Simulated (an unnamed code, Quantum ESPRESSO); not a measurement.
## CdF2 (Fm-3m): potentials for phonons

Wanted: the same phonon run on CdF2 (Fm-3m) at several levels.

Program: Quantum ESPRESSO 7.5. Level of theory: DFT LDA, scalar-relativistic, plane waves, GBRV ultrasoft pseudopotentials. Results are calculated unless marked as measured.

## Step 1: Starting point

It takes space group Fm-3m (No. 225, cubic). Conventional cell: a = 5.388 Å, b = 5.388 Å, c = 5.388 Å, α = 90.00°, β = 90.00°, γ = 90.00°. Nearest to Cd lie 8 F at 2.33 Å. Nearest to F lie 4 Cd at 2.33 Å. Farther neighbours and most contacts between anions are not listed.

Structure file:

```cif
data_structure
_symmetry_space_group_name_H-M 'Fm-3m'
_symmetry_Int_Tables_number 225
_cell_length_a 5.3880
_cell_length_b 5.3880
_cell_length_c 5.3880
_cell_angle_alpha 90.000
_cell_angle_beta 90.000
_cell_angle_gamma 90.000
_cell_volume 156.42
loop_
_atom_site_label
_atom_site_type_symbol
_atom_site_symmetry_multiplicity
_atom_site_Wyckoff_symbol
_atom_site_fract_x
_atom_site_fract_y
_atom_site_fract_z
_atom_site_occupancy
Cd1 Cd 4 a 0.00000 0.00000 0.00000 1
F1 F 8 c 0.75000 0.25000 0.75000 1
```

## Step 2: A first look

A cheap run with smearing and empty bands tells whether the crystal has a gap, which decides between fixed occupations and smearing later on.

Input file probe.in:

```
&control
   calculation = 'scf'
   prefix = 'x'
   outdir = './tmp'
   pseudo_dir = './pseudo'
   tprnfor = .true.
   tstress = .true.
   verbosity = 'high'
/
&system
   ibrav = 0
   nat = 3
   ntyp = 2
   ecutwfc = 45.0
   ecutrho = 270.0
   occupations = 'smearing'
   smearing = 'gaussian'
   degauss = 0.01
/
&electrons
   conv_thr = 1.0d-07
   mixing_beta = 0.7
   electron_maxstep = 100
/
ATOMIC_SPECIES
 Cd    112.4140  Cd.upf
 F      18.9984  F.upf
CELL_PARAMETERS angstrom
    -2.694000000    0.000000000    2.694000000
     0.000000000    2.694000000    2.694000000
    -2.694000000    2.694000000    0.000000000
ATOMIC_POSITIONS crystal
 Cd     0.000000000   0.000000000   0.000000000
 F      0.750000000   0.750000000   0.750000000
 F      0.250000000   0.250000000   0.250000000
K_POINTS automatic
 6 6 6 0 0 0
```

Started as:

```console
> OMP_NUM_THREADS=1 mpirun -n 4 pw.x -nk 4 -in probe.in > probe.out
```

Planned after this: relaxing the cell and atoms; ground state; linear response at Γ; modes with the sum rule; modes along a direction of q (1 0 0); relaxation, LDA, PseudoDojo stringent NC; self-consistent run for the response, LDA, PseudoDojo stringent NC; zone-centre response, LDA, PseudoDojo stringent NC; modes with the sum rule, LDA, PseudoDojo stringent NC; all levels side by side; the same in the unnamed code; side by side: QE GBRV and the unnamed code, PseudoDojo. Settings of the main run: cutoff 45 Ry, 8×8×8 k-mesh, fixed occupations, response threshold 1.00e-18, field response on, q point (0, 0, 0).

Q: Predict the highest optical zone-centre mode; highest mode moved by the LO-TO term; and highest listed optical mode, LDA with GBRV ultrasoft.

Counted from their means, the levels span 0.9 % in volume and 0.8 % in the highest listed mode, with one functional throughout. Left out of this account: PBE with PseudoDojo stringent NC, since it is gradient-corrected and no frozen-mode check or second program bears its response out; RPBE with PseudoDojo NC, since it is gradient-corrected and no frozen-mode check or second program bears its response out; revPBE with PseudoDojo NC, since it is gradient-corrected and no frozen-mode check or second program bears its response out. What is said of the levels holds for those shown. At the LDA level the optical modes of CdF2 (Fm-3m) at the zone centre (no LO-TO term) run from 240 to 318 cm⁻¹.

```
volume per atom                                                                     : 12.5 Å³
gap on the k-mesh                                                                   : 2.91 eV
highest optical zone-centre mode (no LO-TO term)                                    : 318.2 cm⁻¹
lowest optical zone-centre mode                                                     : 239.8 cm⁻¹
highest mode moved by the LO-TO term                                                : 390.4 cm⁻¹
mean high-frequency dielectric constant                                             : 2.93
largest Born charge in size (third of the trace)                                    : 2.45 e
mean static dielectric constant                                                     : 7.76
imaginary optical modes at the zone centre, first level (no q mesh in this session) : none
highest listed optical mode, LDA with GBRV ultrasoft                                : 318.2 cm⁻¹
highest listed optical mode, LDA with PseudoDojo stringent NC                       : 320.8 cm⁻¹
largest difference from the unnamed code, PseudoDojo                                          : 5.29 cm⁻¹
```

Along the directions run, the highest mode that the macroscopic field moves lies at 390 cm⁻¹. Lattice motion raises the mean dielectric constant from 2.927 to 7.761. The Born charge of Cd is 2.449 e against a formal charge of +2, somewhat above it. Of the 6 optical modes, 3 are infrared active alone and 3 are Raman active alone; inversion symmetry keeps the two sets apart. QE GBRV and the unnamed code, PseudoDojo differ by 4.2 cm⁻¹ in the root mean square and by 5.3 cm⁻¹ at most, 1.7 % of the highest mode compared (acoustic modes at Γ left out); the two use different potentials, and the cell was not relaxed for the second set. These are harmonic frequencies at zero temperature: anharmonic shifts and linewidths and thermal expansion are left out. The LDA runs differ in the fit of the correlation energy, Perdew-Zunger in some and Perdew-Wang in others.

Wall times in the study that this comes from, which may hold more runs than are used here (LDA, CdF2, 3 atoms), on shared hosts:

| program | run | k-mesh | cutoff | hardware | runs | wall time |
| --- | --- | --- | --- | --- | --- | --- |
| unnamed code | DFPT phonons and Raman tensors | 8×8×8 | 1387.8 eV | 4 threads of Arm Neoverse V2 | 1 | 3.3 min |

Each time is that of one step. Some steps read the files of earlier runs, which need not all be listed here.

[Host names and launcher messages were left out of these logs when they were recorded.]

[Logs are printed without paths, hosts, clocks, repeated set-up lines and the standing remarks that a program may print on its own settings, such as how far it seeks lower states.]

[Hosts, paths, dates, database ids (printed as entryN), source tags and the programs' standing remarks are cut or masked in the printed files.]
